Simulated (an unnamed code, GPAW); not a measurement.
**MgCu2N2 (model structure): optical spectrum from first principles**

Aim: the dielectric function of MgCu2N2 (model structure), and the optical constants that follow from it. The cell was made here by substitution or stacking, whether or not such a phase is known. It was built so: All Ca replaced by Mg and P replaced by N in the I4/mmm structure of CaCu2P2. The cell is first relaxed with the unnamed code.

Program: GPAW 26.7.0. Level of theory: DFT, PBE, plane-wave PAW (GPAW data sets), scalar-relativistic, RPA, optical limit. Results are calculated unless marked as measured.

This is a report of a sequence of runs, with most program output left out.

## (1) Set-up

It takes space group I4/mmm (No. 139, tetragonal). Conventional cell: a = 3.417 Å, b = 3.417 Å, c = 8.249 Å, α = 90.00°, β = 90.00°, γ = 90.00°. Nearest to Cu lie 4 N at 2.02 Å. Nearest to Mg lie 8 N at 2.61 Å and 8 Cu at 2.68 Å. Nearest to N lie 1 N at 1.96 Å and 4 Cu at 2.02 Å and 4 Mg at 2.61 Å. All Ca replaced by Mg and P replaced by N in the I4/mmm structure of CaCu2P2. Farther neighbours and most contacts between anions are not listed.

## (2) Relaxation

Spectra hang on bond lengths, so the cell is first brought to its minimum.

This step: DFT, PBE, plane-wave PAW, default files, scalar-relativistic, relaxation (unnamed code).

Input file input.yaml:

```yaml
crystal:
  lattice:
    - [-1.70827229, 1.70827229, 4.12433208]
    - [1.70827229, -1.70827229, 4.12433208]
    - [1.70827229, 1.70827229, -4.12433208]
  atoms:
    - { symbol: Cu, position: [0.25, 0.75, 0.5] }
    - { symbol: Cu, position: [0.75, 0.25, 0.5] }
    - { symbol: Mg, position: [0.0, 0.0, 0.0] }
    - { symbol: "N", position: [0.38122115, 0.38122115, 0.0] }
    - { symbol: "N", position: [0.61877885, 0.61877885, 0.0] }
kpoints:
  mp_grid: { grid: [9, 9, 9] }
scf:
  occupations: { method: fermi_dirac, width: 0.05 }
hamiltonian:
  xc: pbe
output:
  forces: true
  stress: true
relax:
  f_tol: 0.02
  max_steps: 50
  cell: {}
```

Command:

```console
dft run input.yaml --threads 1 --pin off --max-ram 4096MiB --backend cpu --events-out ev --progress --plain --runs-dir out
```

Wall time 92 s (1 thread of Arm Neoverse V2, shared host); peak memory 0.44 GiB.

Relaxation path:

```csv
step,energy less that of the first step (eV),largest force component (eV/Å),pressure (GPa),volume (Å³)
1,0.0000,1.1282,21.05,48.14
2,-0.2966,0.6283,10.06,50.75
3,-0.4519,0.1506,1.05,53.36
4,-0.4934,0.0122,-0.93,54.04
5,-0.4955,0.0206,0.30,53.60
6,-0.4955,0.0010,0.00,53.67
7*,-0.5441,0.0344,1.19,53.67
8,-0.5559,0.0272,0.54,54.29
9,-0.5573,0.0237,0.21,54.89
10,-0.5575,0.0096,-0.12,54.90
11,-0.5576,0.0007,0.01,54.87
12*,-0.5616,0.0001,0.02,54.87
13,-0.5616,0.0002,0.00,54.90
14*,-0.5617,0.0003,0.00,54.90
```

Relaxation steps marked * repeat the geometry before them on a plane-wave basis chosen anew for their cell, so energy and pressure can jump there.

Forces are held to the 16 operations that the run works with; a distortion that breaks them can't arise in this run.

```
     cell as run  before   after   change
           a (Å)   4.780   5.391  +12.8 %
           b (Å)   4.780   5.391  +12.8 %
           c (Å)   4.780   5.391  +12.8 %
           α (°)  138.12  143.58   +4.0 %
           β (°)  138.12  143.58   +4.0 %
           γ (°)   60.72   52.46  -13.6 %
volume (Å³/atom)    9.63   10.98  +14.0 %
```

The atoms that moved most (Å, as changes of fractional coordinates times the final cell):

```
atom     dx     dy      dz  length
  N4  0.000  0.000  -0.017   0.017
  N5  0.000  0.000   0.017   0.017
```

The relaxed structure:

```cif
data_structure
_symmetry_space_group_name_H-M 'P 1'
_symmetry_Int_Tables_number 1
_cell_length_a 5.3909
_cell_length_b 5.3909
_cell_length_c 5.3909
_cell_angle_alpha 143.580
_cell_angle_beta 143.580
_cell_angle_gamma 52.455
_cell_volume 54.90
loop_
_atom_site_label
_atom_site_type_symbol
_atom_site_fract_x
_atom_site_fract_y
_atom_site_fract_z
_atom_site_occupancy
Cu1 Cu 0.25000 0.75000 0.50000 1
Cu2 Cu 0.75000 0.25000 0.50000 1
Mg3 Mg 0.00000 0.00000 0.00000 1
N4 N 0.37943 0.37943 0.00000 1
N5 N 0.62057 0.62057 0.00000 1
```

The relaxation ends with a largest force component of 2.6e-4 eV/Å and a pressure of 0.00 GPa.

## (3) Ground state

The self-consistent density comes first; it also tells whether there is a gap, which decides the occupations and the need for a Drude term.

This step: DFT, PBE, plane-wave PAW (GPAW data sets), scalar-relativistic, ground state (GPAW 26.7.0).

Input file gs.py:

```python
from ase import Atoms
from ase.dft.bandgap import bandgap
from gpaw import GPAW, PW, FermiDirac

atoms = Atoms(['Cu', 'Cu', 'Mg', 'N', 'N'],
              cell=[[-1.684640381200, 1.684640381200, 4.835868676500],
                    [1.684640381200, -1.684640381200, 4.835868676500],
                    [1.684640381200, 1.684640381200, -4.835868676500]],
              scaled_positions=[[0.250000000000, 0.750000000000, 0.500000000000],
                                [0.750000000000, 0.250000000000, 0.500000000000],
                                [1.000000000000, 1.000000000000, 0.000000000000],
                                [0.379432597800, 0.379432597800, 0.000000000000],
                                [0.620567402200, 0.620567402200, 0.000000000000]],
              pbc=[True, True, True])
atoms.calc = GPAW(mode=PW(450), xc='PBE', kpts={'size': (9, 9, 9), 'gamma': True},
                  occupations=FermiDirac(0.05), maxiter=150, txt='gs.txt')
print('energy (eV)', atoms.get_potential_energy())
print('Fermi level (eV)', atoms.calc.get_fermi_level())
print('valence electrons', atoms.calc.get_number_of_electrons())
print('gap (eV)', bandgap(atoms.calc, output=None)[0])
print('direct gap (eV)', bandgap(atoms.calc, direct=True, output=None)[0])
atoms.calc.write('gs.gpw')
```

Command:

```console
OMP_NUM_THREADS=1 python gs.py
```

Numbers from this step:

| Item | Value |
| --- | --- |
| energy | -20.46 eV |
| Fermi energy | 7.421 eV |
| electrons | 42 |

There are states at the Fermi level within the smearing, so the occupations stay smeared and the carriers get a Drude term.

## (4) Bands for the response

The response needs many more empty bands than the density does.

This step: DFT, PBE, plane-wave PAW (GPAW data sets), scalar-relativistic, bands at fixed density (GPAW 26.7.0).

Input file nscf.py:

```python
from ase.dft.bandgap import bandgap
from gpaw import GPAW, FermiDirac

calc = GPAW('gs.gpw').fixed_density(kpts={'size': (14, 14, 14), 'gamma': True}, nbands=48, convergence={'bands': 42},
                                    occupations=FermiDirac(0.05), txt='nscf.txt')
print('gap (eV)', bandgap(calc, output=None)[0])
print('direct gap (eV)', bandgap(calc, direct=True, output=None)[0])
print('top band over the Fermi level (eV)', min(calc.get_eigenvalues(kpt=k)[41] for k in range(len(calc.get_ibz_k_points()))) - calc.get_fermi_level())
calc.write('full.gpw', mode='all')
```

Command:

```console
OMP_NUM_THREADS=1 python nscf.py
```

## (5) Dielectric function, RPA

Local fields let the induced charge screen the field inside the cell, which as a rule lowers ε, most along directions where the density is uneven.

This step: DFT, PBE, plane-wave PAW (GPAW data sets), scalar-relativistic, RPA, optical limit (GPAW 26.7.0).

Input file df.py:

```python
from gpaw.response.df import DielectricFunction

df = DielectricFunction('full.gpw', frequencies={'type': 'nonlinear', 'domega0': 0.03, 'omega2': 8},
                        ecut=30,
                        eta=0.05,
                        nbands=42,
                        rate=0.05,
                        txt='df.txt')
for direction in ['x', 'z']:
    df.get_dielectric_function(xc='RPA', direction=direction, filename=f'df_{direction}.csv')
```

Command:

```console
OMP_NUM_THREADS=1 python df.py
```

Some rows of df_x.csv (energy; Re and Im without local fields; Re and Im with them):

```text
0.000000, 6445.775155, -0.000000, 6444.926450, -0.000000
0.555532, -35.727919, 21.801969, -36.561770, 21.615507
1.143969, -6.618418, 14.512561, -7.206015, 14.149998
1.768324, -1.269004, 3.649135, -1.966690, 3.505957
2.431988, 5.419593, 8.188062, 4.836593, 7.179018
3.138794, 1.296914, 6.749670, 1.004554, 6.399546
3.893091, 0.337759, 5.916301, 0.145733, 5.523848
4.699832, 3.360321, 4.962239, 3.015011, 4.293121
5.564682, 1.874832, 4.645086, 1.822227, 4.165514
6.494155, 1.692044, 6.134478, 1.928592, 5.611399
7.495775, 0.281787, 6.003362, 0.691347, 5.659016
8.578281, -0.586635, 4.122963, -0.347417, 3.852729
9.751884, -0.549588, 3.766247, -0.090173, 3.686151
11.028587, -0.749800, 3.034003, -0.475789, 2.869717
12.422601, -1.371038, 1.755869, -1.227015, 1.792662
13.950874, -0.853018, 1.401411, -0.700223, 1.337970
15.633783, -0.452414, 0.899022, -0.237521, 0.891777
17.496047, -0.162640, 0.535739, -0.067776, 0.573046
19.567954, 0.094889, 0.409495, 0.118518, 0.472704
```

The Im ε has structure finer than the step of the table below, so its rows give means over 0.5 eV, whole bins alone (the curve runs from 0.305 to 20.7 eV). Peaks (eV: height): E ∥ x 0.94: 18.8, 2.86: 9.42, 4.98: 6.32; E ∥ z 1.04: 84.1.

Sum at mesh points, not converged in k. Im ε against photon energy; means over each step:

```
photon energy (eV)  E ∥ x  E ∥ z
               1.0   16.1   69.3
               1.5   8.34   38.4
               2.0   3.96   11.3
               2.5   7.69   5.84
               3.0   7.56   3.54
               3.5   6.79   4.39
               4.0   4.77   3.85
               4.5   4.25   3.26
               5.0   5.66   3.07
               5.5   4.50   3.02
               6.0   4.36   2.19
               6.5   5.59   3.44
               7.0   5.15   4.08
               7.5   5.63   3.70
               8.0   4.97   3.63
               8.5   3.95   3.08
               9.0   3.31   2.98
               9.5   3.52   2.58
              10.0   3.57   3.38
              10.5   3.49   3.10
              11.0   2.93   2.33
              11.5   2.61   1.60
              12.0   2.42   1.61
              12.5   1.80   1.46
              13.0   1.52   1.42
              13.5   1.48   1.36
              14.0   1.32   1.17
              14.5   1.13   1.05
              15.0  0.906   1.05
              15.5  0.845   1.15
              16.0  0.857   1.24
              16.5  0.781   1.02
              17.0  0.658  0.856
              17.5  0.583  0.761
              18.0  0.550  0.729
              18.5  0.554  0.690
              19.0  0.533  0.623
              19.5  0.477  0.580
              20.0  0.423  0.584
```

Values under 1 per cm are given as 1; sum at mesh points, not converged in k. The absorption coefficient by photon energy:

| photon energy (eV) | E ∥ x (1/cm) | E ∥ z (1/cm) |
| --- | --- | --- |
| 0.492 | 3.7e5 | 1.2e5 |
| 1.010 | 3.6e5 | 5.2e5 |
| 1.486 | 4.1e5 | 9.4e5 |
| 1.985 | 2.0e5 | 7.9e5 |
| 2.508 | 3.6e5 | 8.2e5 |
| 3.018 | 5.2e5 | 5.7e5 |
| 3.510 | 5.7e5 | 6.3e5 |
| 3.980 | 5.9e5 | 6.4e5 |
| 4.516 | 5.2e5 | 6.3e5 |
| 4.981 | 7.4e5 | 6.1e5 |
| 5.515 | 6.6e5 | 6.6e5 |
| 6.021 | 6.7e5 | 4.5e5 |
| 6.494 | 9.3e5 | 6.8e5 |
| 6.985 | 9.3e5 | 8.1e5 |
| 7.496 | 1.2e6 | 8.8e5 |
| 8.026 | 1.3e6 | 9.9e5 |
| 8.516 | 1.3e6 | 9.6e5 |
| 9.023 | 1.2e6 | 1.2e6 |
| 9.483 | 1.2e6 | 9.3e5 |
| 10.026 | 1.3e6 | 1.3e6 |
| 10.519 | 1.6e6 | 1.5e6 |
| 11.029 | 1.5e6 | 1.5e6 |
| 11.479 | 1.6e6 | 1.3e6 |
| 12.023 | 1.7e6 | 1.2e6 |
| 12.504 | 1.6e6 | 1.2e6 |
| 13.000 | 1.5e6 | 1.2e6 |
| 13.512 | 1.5e6 | 1.3e6 |
| 14.040 | 1.5e6 | 1.2e6 |
| 14.493 | 1.5e6 | 1.1e6 |
| 14.960 | 1.3e6 | 1.0e6 |
| 15.536 | 1.2e6 | 1.1e6 |
| 16.031 | 1.2e6 | 1.2e6 |
| 16.541 | 1.2e6 | 1.3e6 |
| 16.959 | 1.1e6 | 1.1e6 |
| 17.496 | 1.0e6 | 1.1e6 |
| 18.049 | 9.1e5 | 1.0e6 |
| 18.504 | 8.9e5 | 1.0e6 |
| 18.969 | 8.9e5 | 9.7e5 |
| 19.447 | 8.7e5 | 8.6e5 |
| 20.061 | 6.7e5 | 9.1e5 |
| 20.438 | 8.0e5 | 9.2e5 |

The reflectivity at normal incidence has structure finer than the step of the table below, so its rows give means over 0.5 eV, whole bins alone (the curve runs from 0.305 to 20.7 eV). Peaks (eV: height): E ∥ x 2.90: 37.9, 3.64: 33.8, 5.03: 29.0, 7.91: 33.8, 12.34: 39.9; E ∥ z 1.73: 81.9, 2.47: 80.0, 7.27: 28.5, 8.96: 28.2, 11.03: 36.2, 16.54: 23.3.

Sum at mesh points, not converged in k. Table of reflectivity at normal incidence by photon energy; means over each step:

```
photon energy (eV)  E ∥ x (%)  E ∥ z (%)
               1.0       61.2       69.2
               1.5       54.1       79.3
               2.0       23.4       73.8
               2.5       31.4       74.8
               3.0       33.4       52.6
               3.5       30.9       37.5
               4.0       26.9       36.0
               4.5       21.0       27.3
               5.0       26.9       22.5
               5.5       23.8       22.0
               6.0       21.7       13.5
               6.5       27.3       18.2
               7.0       26.2       22.5
               7.5       30.5       23.7
               8.0       32.6       25.5
               8.5       31.2       22.5
               9.0       26.7       25.8
               9.5       25.2       18.2
              10.0       27.3       24.3
              10.5       32.6       29.6
              11.0       30.2       34.2
              11.5       34.0       30.4
              12.0       33.8       23.7
              12.5       37.9       23.3
              13.0       33.3       20.8
              13.5       32.1       21.0
              14.0       32.1       20.6
              14.5       34.1       17.6
              15.0       32.1       14.3
              15.5       27.0       13.9
              16.0       24.8       16.0
              16.5       26.3       21.2
              17.0       25.2       18.2
              17.5       22.3       16.9
              18.0       18.3       14.2
              18.5       15.7       14.7
              19.0       15.2       13.2
              19.5       14.6       11.0
              20.0       10.4       10.6
```

The Im ε, E ∥ x has structure finer than the step of the table below, so its rows give means over 1 eV, whole bins alone (the curve runs from 0.305 to 20.7 eV). Peaks (eV: height): without local fields 0.9: 19.2, 2.9: 9.99, 3.6: 8.27, 5.0: 7.20; with local fields 0.9: 18.8, 2.9: 9.42, 5.0: 6.32.

Sum at mesh points, not converged in k. The Im ε, E ∥ x by photon energy; means over each step:

```csv
photon energy (eV),without local fields,with local fields
1,15.6,15.4
2,5.69,5.24
3,8.05,7.49
4,5.71,5.18
5,5.83,5.15
6,5.20,4.62
7,5.89,5.39
8,5.16,4.91
9,3.74,3.45
10,3.77,3.65
11,3.04,2.96
12,2.29,2.29
13,1.59,1.57
14,1.35,1.31
15,0.899,0.922
16,0.781,0.850
17,0.610,0.661
18,0.500,0.555
19,0.459,0.533
20,0.424,0.449
```

The loss function −Im 1/ε at q → 0 has structure finer than the step of the table below, so its rows give means over 0.5 eV, whole bins alone (the curve runs from 0.305 to 20.7 eV). Peaks (eV: height): E ∥ x 1.84: 0.359, 19.69: 2.11; E ∥ z 5.97: 0.420, 14.59: 0.986, 20.57: 1.67.

Sum at mesh points, not converged in k. Loss function −Im 1/ε at q → 0 against energy loss; means over each step:

```csv
energy loss (eV),E ∥ x,E ∥ z
1.0,0.0510,0.0122
1.5,0.0998,0.0156
2.0,0.182,0.0361
2.5,0.0935,0.0472
3.0,0.128,0.158
3.5,0.133,0.208
4.0,0.206,0.239
4.5,0.164,0.305
5.0,0.147,0.323
5.5,0.198,0.331
6.0,0.172,0.356
6.5,0.158,0.215
7.0,0.177,0.220
7.5,0.175,0.264
8.0,0.200,0.275
8.5,0.248,0.322
9.0,0.300,0.341
9.5,0.284,0.373
10.0,0.280,0.291
10.5,0.271,0.310
11.0,0.323,0.362
11.5,0.332,0.536
12.0,0.350,0.600
12.5,0.402,0.661
13.0,0.519,0.697
13.5,0.546,0.725
14.0,0.605,0.842
14.5,0.663,0.947
15.0,0.860,0.939
15.5,1.05,0.854
16.0,1.08,0.801
16.5,1.16,0.974
17.0,1.42,1.17
17.5,1.68,1.31
18.0,1.81,1.34
18.5,1.76,1.42
19.0,1.81,1.52
19.5,1.96,1.50
20.0,1.78,1.47
```

Optical constants at common wavelengths, from n + ik = √ε:

```
wavelength (nm)   n x    k x  R (%) x  1/α x   n z    k z  R (%) z  1/α z
           1550  2.01  3.712     64.8  33 nm  7.92  3.854     66.5  32 nm
           1064  2.10  3.340     59.6  25 nm  6.06  5.883     71.3  14 nm
            800  1.39  2.353     50.6  27 nm  2.46  5.958     79.3  11 nm
            405  2.11  1.715     33.1  19 nm  1.00  1.796     44.7  18 nm
            365  2.16  1.442     28.4  20 nm  1.33  1.718     36.5  17 nm
            248  2.11  1.481     28.9  13 nm  1.30  1.203     22.8  16 nm
            193  2.03  1.420     27.5  11 nm  1.78  0.941     17.3  16 nm
```

A polished face would reflect 49 % of daylight and look light grey (CIE x = 0.301, y = 0.325 under D65).

## (6) Results

In words: At this level (PBE, RPA) MgCu2N2 is a metal. The mesh is too coarse to trust the carriers' weight, the reflectivity or the colour to better than tens of per cent. The cell grew by 14.0 % in volume. A polished face would reflect 49 % of daylight and look light grey (CIE x = 0.301, y = 0.325 under D65). The carriers' damping of 0.05 eV is typed, not computed; it shapes the response at the lowest energies. The curves end at 21 eV, about where the summed bands run out. The cell grew by 14 % in the relaxation, which can come from the guessed start or, where layers or molecules are weakly bound, from the missing dispersion term; a larger cell lowers ε. In this version of GPAW the matrix elements of the optical limit are incomplete, which can lower ε − 1 by up to a tenth where first-row anions or d states rule, and shift it by more in d metals. GPAW's carrier term has the form −ωp²/(ω + i·rate)², which damps like twice the rate and fails at low energy, so the curves leave the lowest energies out. The sum runs over mesh points 0.19 Å⁻¹ apart with no interpolation, so peaks are partly noise of the mesh, and the Drude plasma energy, a sum over the Fermi surface, isn't converged.

[Machine, clock and banner lines and Python warnings are left out of the logs.]

[Logs are printed without paths, hosts, clocks, repeated set-up lines and the standing remarks that a program may print on its own settings, such as how far it seeks lower states.]

[Hosts, paths, dates, database ids (printed as entryN), source tags and the programs' standing remarks are cut or masked in the printed files.]
